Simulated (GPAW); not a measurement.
# A GW run on CdTe (F-43m) in GPAW, with inputs changed

What do changed inputs do to GW on CdTe (F-43m)?

Program: GPAW 26.7.0. Level of theory: LDA and many-body steps on it, plane waves. Results are calculated unless marked as measured.

The database entry behind the starting cell differs from later determinations by our own check (an axis about 1.1 % short against later determinations), so it need not match the best structure at ambient conditions.

### 1. Set-up

Symmetry: F-43m, No. 216, cubic system. The conventional cell has a = 6.410 Å, b = 6.410 Å, c = 6.410 Å, α = 90.00°, β = 90.00°, γ = 90.00°. Nearest to Cd lie 4 Te at 2.78 Å. Nearest to Te lie 4 Cd at 2.78 Å. Farther neighbours and most contacts between anions are not listed.

Coordinates:

```cif
data_structure
_symmetry_space_group_name_H-M 'P 1'
_symmetry_Int_Tables_number 1
_cell_length_a 4.5326
_cell_length_b 4.5326
_cell_length_c 4.5326
_cell_angle_alpha 60.000
_cell_angle_beta 60.000
_cell_angle_gamma 60.000
_cell_volume 65.84
loop_
_atom_site_label
_atom_site_type_symbol
_atom_site_fract_x
_atom_site_fract_y
_atom_site_fract_z
_atom_site_occupancy
Cd1 Cd 0.00000 0.00000 0.00000 1
Te2 Te 0.25000 0.25000 0.25000 1
```

The cell and positions come from the Crystallography Open Database and are kept as given unless a step says otherwise. Spin-orbit coupling is left out unless a step names it.

### 2. Base

This step: GPAW 26.7.0; G0W0 on LDA, plane waves, PAW.

G0W0 replaces the xc potential by the self-energy, built once from these orbitals. Only a window of levels is corrected, while the sums run over the empty bands that the input names.

run.py reads:

```python
import json
import numpy as np
from gpaw.mpi import world
from gpaw.response.g0w0 import G0W0

gw = G0W0('full.gpw',
    filename='gw',
    kpts=[0],
    bands=(7, 11),
    ecut=100,
    nbands=149,
    integrate_gamma='WS',
    ppa=True)
gw.calculate()
res = {mode: {k: v for k, v in r.items() if k != 'sigma_eskwn'}
       for mode, r in gw.all_results.items()}

if world.rank == 0:
    with open('result.json', 'w') as f:
        json.dump(res, f, default=lambda x: x.tolist())
```

Run with:

```
> mpirun -n 4 gpaw python run.py
```

Numbers of over 12 decimals in the logs are rounded to 6 here.

Log:

```text
Using integrator: PointIntegrator
FrequencyGridDescriptor(from 0.000+0.000j to 0.000+27.211j eV, 2 points)
Nonperiodic BCs:  [False False False]
Using integrator: PointIntegrator
FrequencyGridDescriptor(from 0.000+0.000j to 0.000+27.211j eV, 2 points)
Nonperiodic BCs:  [False False False]
  ___  _ _ _
 |   || | | |
 | | || | | |
 |__ ||_____|
 |___|

BZ k-points: Symmetries present (total): 24

  [... matrices ...]
64 k-points: 4 x 4 x 4 Monkhorst-Pack grid + [1/8,1/8,1/8]
8 k-points in the irreducible part of the Brillouin zone
       k-points in crystal coordinates                weights
   0:     0.00000000    0.00000000    0.00000000          1/64
   1:     0.25000000    0.25000000    0.00000000          6/64
   2:     0.25000000    0.25000000    0.25000000          8/64
   3:     0.50000000    0.25000000   -0.25000000          6/64
   4:     0.50000000    0.25000000    0.25000000         12/64
   5:     0.50000000    0.50000000    0.00000000          3/64
   6:     0.50000000    0.50000000    0.25000000         24/64
   7:     0.50000000    0.50000000    0.50000000          4/64

Distributing spins, k-points and bands (1 x 1 x 4) over 4 processes
Number of blocks: 1

Quasi particle states:
k-points (IBZ indices): [0]
Band range: (7, 11)
  [... matrices ...]
Computational parameters:
Plane wave cut-off: 100 eV
Number of bands: 149
Coulomb cutoff: None
Broadening: 0.1 eV

fxc modes: GW
Kernel: RPA
Using Godby-Needs plasmon-pole approximation:
  Fitting energy: i*E0, E0 = 1.000 Hartree
Summing all q:

Calculating screened Coulomb potential
No Coulomb truncation
FrequencyGridDescriptor(from 0.000+0.000j to 0.000+27.211j eV, 2 points)
Removing empty qpoint cache files...

Calculating chi0 body with:
    Ground state adapter containing:
    Number of spins: 1
    Number of kpoints: 64
    Number of irreducible kpoints: 8
    Number of completely occupied states: 9
    Number of partially occupied states: 9
    Occupied states memory: 1.8984375 M / cpu

    Linear response parametrization:
    q_c: [0.0, 0.0, 0.0]
    Number of frequency points: 2
    Planewave cutoff: 100.0
    Number of bands: 149
    Number of planewaves: 169
    Broadening (eta): 1e-06
    comm.size: 4
    kncomm.size: 4
    blockcomm.size: 1

    Memory estimate of potentially large arrays:
        chi0_wGG: 0.871613 M / cpu
Integrating chi0 body.

Symmetries of q_c:
    Direct symmetries (Uq -> q): 24
    Indirect symmetries (TUq -> q): 24
In total 48 allowed symmetries.

  [... matrices ...]
8 groups of equivalent kpoints. 87.5% reduction.

Integral kind: response function
Integrating chi0 head and wings.

Symmetries of q_c:
    Direct symmetries (Uq -> q): 24
    Indirect symmetries (TUq -> q): 24
In total 48 allowed symmetries.

  [... matrices ...]
8 groups of equivalent kpoints. 87.5% reduction.

Integral kind: response function wings

Calculating chi0 body with:
    Ground state adapter containing:
    Number of spins: 1
    Number of kpoints: 64
    Number of irreducible kpoints: 8
    Number of completely occupied states: 9
    Number of partially occupied states: 9
    Occupied states memory: 1.8984375 M / cpu

    Linear response parametrization:
[... the further q-points ...]

Results:
f:      Occupation numbers
eps:     KS-eigenvalues [eV]
vxc:     KS vxc [eV]
exx:     Exact exchange [eV]
sigma:   Self-energies [eV]
dsigma:  Self-energy derivatives
Z:       Renormalization factors
qp:      QP-energies [eV]

k-point 0 (0): (0.000, 0.000, 0.000)                GW
band       f     eps     vxc     exx   sigma  dsigma       Z      qp
                                                                   GW
   7   1.000   3.777 -16.571 -18.178   1.372  -0.263   0.792   3.592
   8   1.000   3.777 -16.571 -18.178   1.372  -0.263   0.792   3.592
   9   0.000   4.385 -13.972  -9.625  -3.420  -0.244   0.804   5.130
  10   0.000   8.267 -11.406  -6.804  -4.059  -0.255   0.797   8.700
```

Run time: 26 s. Hardware: 4 MPI ranks of Arm Neoverse V2, shared host; peak memory 1.3 GiB; 1.7 min of CPU time.

This step gave:

* G0W0 gap on the points computed: 1.538 eV
* least direct G0W0 gap on the computed points: 1.538 eV
* Z at the valence top: 0.7918
* Z at the conduction bottom: 0.8040
* starting gap on the mesh: 0.6080 eV
* k of the valence top: 0, 0, 0
* k of the conduction bottom: 0, 0, 0

The gap on the mesh goes from 0.61 eV to 1.54 eV, a correction of +0.93 eV.

### 3. Fit frequency of the plasmon pole

run.py: that of step 2 with these lines changed.

```diff
@@ -12,3 +12,4 @@
     integrate_gamma='WS',
-    ppa=True)
+    ppa=True,
+    E0=5.0)
 gw.calculate()
```

Run with:

```
> mpirun -n 4 gpaw python run.py
```

Log:

```text
Using integrator: PointIntegrator
FrequencyGridDescriptor(from 0.000+0.000j to 0.000+5.000j eV, 2 points)
Nonperiodic BCs:  [False False False]
Using integrator: PointIntegrator
FrequencyGridDescriptor(from 0.000+0.000j to 0.000+5.000j eV, 2 points)
Nonperiodic BCs:  [False False False]
  ___  _ _ _
 |   || | | |
 | | || | | |
 |__ ||_____|
 |___|

BZ k-points: Symmetries present (total): 24

  [... matrices ...]
64 k-points: 4 x 4 x 4 Monkhorst-Pack grid + [1/8,1/8,1/8]
8 k-points in the irreducible part of the Brillouin zone
       k-points in crystal coordinates                weights
   0:     0.00000000    0.00000000    0.00000000          1/64
   1:     0.25000000    0.25000000    0.00000000          6/64
   2:     0.25000000    0.25000000    0.25000000          8/64
[...]
6:     0.50000000    0.50000000    0.25000000         24/64
   7:     0.50000000    0.50000000    0.50000000          4/64

Distributing spins, k-points and bands (1 x 1 x 4) over 4 processes
Number of blocks: 1

Quasi particle states:
k-points (IBZ indices): [0]
Band range: (7, 11)
  [... matrices ...]
Computational parameters:
Plane wave cut-off: 100 eV
Number of bands: 149
Coulomb cutoff: None
Broadening: 0.1 eV

fxc modes: GW
Kernel: RPA
Using Godby-Needs plasmon-pole approximation:
  Fitting energy: i*E0, E0 = 0.184 Hartree
Summing all q:

Calculating screened Coulomb potential
No Coulomb truncation
FrequencyGridDescriptor(from 0.000+0.000j to 0.000+5.000j eV, 2 points)
Removing empty qpoint cache files...

Calculating chi0 body with:
    Ground state adapter containing:
    Number of spins: 1
    Number of kpoints: 64
    Number of irreducible kpoints: 8
    Number of completely occupied states: 9
    Number of partially occupied states: 9
    Occupied states memory: 1.8984375 M / cpu

    Linear response parametrization:
    q_c: [0.0, 0.0, 0.0]
    Number of frequency points: 2
    Planewave cutoff: 100.0
    Number of bands: 149
    Number of planewaves: 169
    Broadening (eta): 1e-06
    comm.size: 4
    kncomm.size: 4
    blockcomm.size: 1

    Memory estimate of potentially large arrays:
        chi0_wGG: 0.871613 M / cpu
Integrating chi0 body.

Symmetries of q_c:
    Direct symmetries (Uq -> q): 24
    Indirect symmetries (TUq -> q): 24
In total 48 allowed symmetries.

  [... matrices ...]
8 groups of equivalent kpoints. 87.5% reduction.

Integral kind: response function
Integrating chi0 head and wings.

Symmetries of q_c:
    Direct symmetries (Uq -> q): 24
    Indirect symmetries (TUq -> q): 24
In total 48 allowed symmetries.

  [... matrices ...]
8 groups of equivalent kpoints. 87.5% reduction.

Integral kind: response function wings

Calculating chi0 body with:
    Ground state adapter containing:
    Number of spins: 1
    Number of kpoints: 64
    Number of irreducible kpoints: 8
    Number of completely occupied states: 9
    Number of partially occupied states: 9
    Occupied states memory: 1.8984375 M / cpu

    Linear response parametrization:
[... the further q-points ...]

Results:
f:      Occupation numbers
eps:     KS-eigenvalues [eV]
vxc:     KS vxc [eV]
exx:     Exact exchange [eV]
sigma:   Self-energies [eV]
dsigma:  Self-energy derivatives
Z:       Renormalization factors
qp:      QP-energies [eV]

k-point 0 (0): (0.000, 0.000, 0.000)                GW
band       f     eps     vxc     exx   sigma  dsigma       Z      qp
                                                                   GW
   7   1.000   3.777 -16.571 -18.178   1.603  -0.338   0.748   3.775
   8   1.000   3.777 -16.571 -18.178   1.603  -0.338   0.748   3.775
   9   0.000   4.385 -13.972  -9.625  -3.114  -0.309   0.764   5.327
  10   0.000   8.267 -11.406  -6.804  -3.836  -0.329   0.753   8.844
```

It took 26 s on 4 MPI ranks; peak memory 1.2 GiB.

This step gave:

```
G0W0 gap on the points computed              : 1.552 eV
least direct G0W0 gap on the computed points : 1.552 eV
Z at the valence top                         : 0.7475
Z at the conduction bottom                   : 0.7640
starting gap on the mesh                     : 0.6080 eV
k of the valence top                         : 0, 0, 0
k of the conduction bottom                   : 0, 0, 0
```

Against G0W0 in GPAW (4×4×4 mesh, 149 bands, screening to 100 eV, Godby-Needs plasmon pole), the gap moves by +0.014 eV.

### 4. Fewer bands

run.py: that of step 3 with these lines changed.

```diff
@@ -10,6 +10,5 @@
     ecut=100,
-    nbands=149,
+    nbands=29,
     integrate_gamma='WS',
-    ppa=True,
-    E0=5.0)
+    ppa=True)
 gw.calculate()
```

Run with:

```
> mpirun -n 4 gpaw python run.py
```

Log:

```text
Using integrator: PointIntegrator
FrequencyGridDescriptor(from 0.000+0.000j to 0.000+27.211j eV, 2 points)
Nonperiodic BCs:  [False False False]
Using integrator: PointIntegrator
FrequencyGridDescriptor(from 0.000+0.000j to 0.000+27.211j eV, 2 points)
Nonperiodic BCs:  [False False False]
  ___  _ _ _
 |   || | | |
 | | || | | |
 |__ ||_____|
 |___|

BZ k-points: Symmetries present (total): 24

  [... matrices ...]
64 k-points: 4 x 4 x 4 Monkhorst-Pack grid + [1/8,1/8,1/8]
8 k-points in the irreducible part of the Brillouin zone
       k-points in crystal coordinates                weights
   0:     0.00000000    0.00000000    0.00000000          1/64
   1:     0.25000000    0.25000000    0.00000000          6/64
   2:     0.25000000    0.25000000    0.25000000          8/64
[...]
6:     0.50000000    0.50000000    0.25000000         24/64
   7:     0.50000000    0.50000000    0.50000000          4/64

Distributing spins, k-points and bands (1 x 1 x 4) over 4 processes
Number of blocks: 1

Quasi particle states:
k-points (IBZ indices): [0]
Band range: (7, 11)
  [... matrices ...]
Computational parameters:
Plane wave cut-off: 100 eV
Number of bands: 29
Coulomb cutoff: None
Broadening: 0.1 eV

fxc modes: GW
Kernel: RPA
Using Godby-Needs plasmon-pole approximation:
  Fitting energy: i*E0, E0 = 1.000 Hartree
Summing all q:

Calculating screened Coulomb potential
No Coulomb truncation
FrequencyGridDescriptor(from 0.000+0.000j to 0.000+27.211j eV, 2 points)
Removing empty qpoint cache files...

Calculating chi0 body with:
    Ground state adapter containing:
    Number of spins: 1
    Number of kpoints: 64
    Number of irreducible kpoints: 8
    Number of completely occupied states: 9
    Number of partially occupied states: 9
    Occupied states memory: 1.8984375 M / cpu

    Linear response parametrization:
    q_c: [0.0, 0.0, 0.0]
    Number of frequency points: 2
    Planewave cutoff: 100.0
    Number of bands: 29
    Number of planewaves: 169
    Broadening (eta): 1e-06
    comm.size: 4
    kncomm.size: 4
    blockcomm.size: 1

    Memory estimate of potentially large arrays:
        chi0_wGG: 0.871613 M / cpu
Integrating chi0 body.

Symmetries of q_c:
    Direct symmetries (Uq -> q): 24
    Indirect symmetries (TUq -> q): 24
In total 48 allowed symmetries.

  [... matrices ...]
8 groups of equivalent kpoints. 87.5% reduction.

Integral kind: response function
Integrating chi0 head and wings.

Symmetries of q_c:
    Direct symmetries (Uq -> q): 24
    Indirect symmetries (TUq -> q): 24
In total 48 allowed symmetries.

  [... matrices ...]
8 groups of equivalent kpoints. 87.5% reduction.

Integral kind: response function wings

Calculating chi0 body with:
    Ground state adapter containing:
    Number of spins: 1
    Number of kpoints: 64
    Number of irreducible kpoints: 8
    Number of completely occupied states: 9
    Number of partially occupied states: 9
    Occupied states memory: 1.8984375 M / cpu

    Linear response parametrization:
[... the further q-points ...]

Results:
f:      Occupation numbers
eps:     KS-eigenvalues [eV]
vxc:     KS vxc [eV]
exx:     Exact exchange [eV]
sigma:   Self-energies [eV]
dsigma:  Self-energy derivatives
Z:       Renormalization factors
qp:      QP-energies [eV]

k-point 0 (0): (0.000, 0.000, 0.000)                GW
band       f     eps     vxc     exx   sigma  dsigma       Z      qp
                                                                   GW
   7   1.000   3.777 -16.571 -18.178   2.144  -0.265   0.790   4.202
   8   1.000   3.777 -16.571 -18.178   2.145  -0.265   0.790   4.203
   9   0.000   4.385 -13.972  -9.625  -2.577  -0.239   0.807   5.813
  10   0.000   8.267 -11.406  -6.804  -3.193  -0.249   0.801   9.396
```

Elapsed: 8.4 s, on 4 MPI ranks; peak memory 1.2 GiB; 33 s of CPU time.

Numbers from this step:

* G0W0 gap on the points computed: 1.610 eV
* least direct G0W0 gap on the computed points: 1.610 eV
* Z at the valence top: 0.7904
* Z at the conduction bottom: 0.8069
* starting gap on the mesh: 0.6080 eV
* k of the valence top: 0, 0, 0
* k of the conduction bottom: 0, 0, 0

### 5. Low response cutoff

run.py: that of step 4 with these lines changed.

```diff
@@ -9,4 +9,4 @@
     bands=(7, 11),
-    ecut=100,
-    nbands=29,
+    ecut=20,
+    nbands=149,
     integrate_gamma='WS',
```

Run with:

```
> mpirun -n 4 gpaw python run.py
```

Log:

```text
Using integrator: PointIntegrator
FrequencyGridDescriptor(from 0.000+0.000j to 0.000+27.211j eV, 2 points)
Nonperiodic BCs:  [False False False]
Using integrator: PointIntegrator
FrequencyGridDescriptor(from 0.000+0.000j to 0.000+27.211j eV, 2 points)
Nonperiodic BCs:  [False False False]
  ___  _ _ _
 |   || | | |
 | | || | | |
 |__ ||_____|
 |___|

BZ k-points: Symmetries present (total): 24

  [... matrices ...]
64 k-points: 4 x 4 x 4 Monkhorst-Pack grid + [1/8,1/8,1/8]
8 k-points in the irreducible part of the Brillouin zone
       k-points in crystal coordinates                weights
   0:     0.00000000    0.00000000    0.00000000          1/64
   1:     0.25000000    0.25000000    0.00000000          6/64
   2:     0.25000000    0.25000000    0.25000000          8/64
[...]
6:     0.50000000    0.50000000    0.25000000         24/64
   7:     0.50000000    0.50000000    0.50000000          4/64

Distributing spins, k-points and bands (1 x 1 x 4) over 4 processes
Number of blocks: 1

Quasi particle states:
k-points (IBZ indices): [0]
Band range: (7, 11)
  [... matrices ...]
Computational parameters:
Plane wave cut-off: 20 eV
Number of bands: 149
Coulomb cutoff: None
Broadening: 0.1 eV

fxc modes: GW
Kernel: RPA
Using Godby-Needs plasmon-pole approximation:
  Fitting energy: i*E0, E0 = 1.000 Hartree
Summing all q:

Calculating screened Coulomb potential
No Coulomb truncation
FrequencyGridDescriptor(from 0.000+0.000j to 0.000+27.211j eV, 2 points)
Removing empty qpoint cache files...

Calculating chi0 body with:
    Ground state adapter containing:
    Number of spins: 1
    Number of kpoints: 64
    Number of irreducible kpoints: 8
    Number of completely occupied states: 9
    Number of partially occupied states: 9
    Occupied states memory: 1.8984375 M / cpu

    Linear response parametrization:
    q_c: [0.0, 0.0, 0.0]
    Number of frequency points: 2
    Planewave cutoff: 20.0
    Number of bands: 149
    Number of planewaves: 15
    Broadening (eta): 1e-06
    comm.size: 4
    kncomm.size: 4
    blockcomm.size: 1

    Memory estimate of potentially large arrays:
        chi0_wGG: 0.00686646 M / cpu
Integrating chi0 body.

Symmetries of q_c:
    Direct symmetries (Uq -> q): 24
    Indirect symmetries (TUq -> q): 24
In total 48 allowed symmetries.

  [... matrices ...]
8 groups of equivalent kpoints. 87.5% reduction.

Integral kind: response function
Integrating chi0 head and wings.

Symmetries of q_c:
    Direct symmetries (Uq -> q): 24
    Indirect symmetries (TUq -> q): 24
In total 48 allowed symmetries.

  [... matrices ...]
8 groups of equivalent kpoints. 87.5% reduction.

Integral kind: response function wings

Calculating chi0 body with:
    Ground state adapter containing:
    Number of spins: 1
    Number of kpoints: 64
    Number of irreducible kpoints: 8
    Number of completely occupied states: 9
    Number of partially occupied states: 9
    Occupied states memory: 1.8984375 M / cpu

    Linear response parametrization:
[... the further q-points ...]

Results:
f:      Occupation numbers
eps:     KS-eigenvalues [eV]
vxc:     KS vxc [eV]
exx:     Exact exchange [eV]
sigma:   Self-energies [eV]
dsigma:  Self-energy derivatives
Z:       Renormalization factors
qp:      QP-energies [eV]

k-point 0 (0): (0.000, 0.000, 0.000)                GW
band       f     eps     vxc     exx   sigma  dsigma       Z      qp
                                                                   GW
   7   1.000   3.777 -16.571 -18.178   1.951  -0.236   0.809   4.057
   8   1.000   3.777 -16.571 -18.178   1.951  -0.236   0.809   4.057
   9   0.000   4.385 -13.972  -9.625  -3.047  -0.228   0.814   5.444
  10   0.000   8.267 -11.406  -6.804  -3.569  -0.239   0.807   9.101
```

Run time: 19 s. Hardware: 4 MPI ranks; peak memory 1.2 GiB; 77 s of CPU time.

This step gave:

| Property | Result |
| --- | --- |
| G0W0 gap on the points computed | 1.388 eV |
| least direct G0W0 gap on the computed points | 1.388 eV |
| Z at the valence top | 0.8089 |
| Z at the conduction bottom | 0.8145 |
| starting gap on the mesh | 0.6080 eV |
| k of the valence top | 0, 0, 0 |
| k of the conduction bottom | 0, 0, 0 |

(Continued in part 2 of 2.)

[Paths, hosts, dates, memory and timing lines, banners, echoed tables and standing remarks are left out of the program output.]

[Logs are printed without paths, hosts, clocks, repeated set-up lines and the standing remarks that a program may print on its own settings, such as how far it seeks lower states.]

[Runs of the session that timed out or met a known fault of the program may be left out.]

[Hosts, paths, dates, database ids (printed as entryN), source tags and the programs' standing remarks are cut or masked in the printed files.]
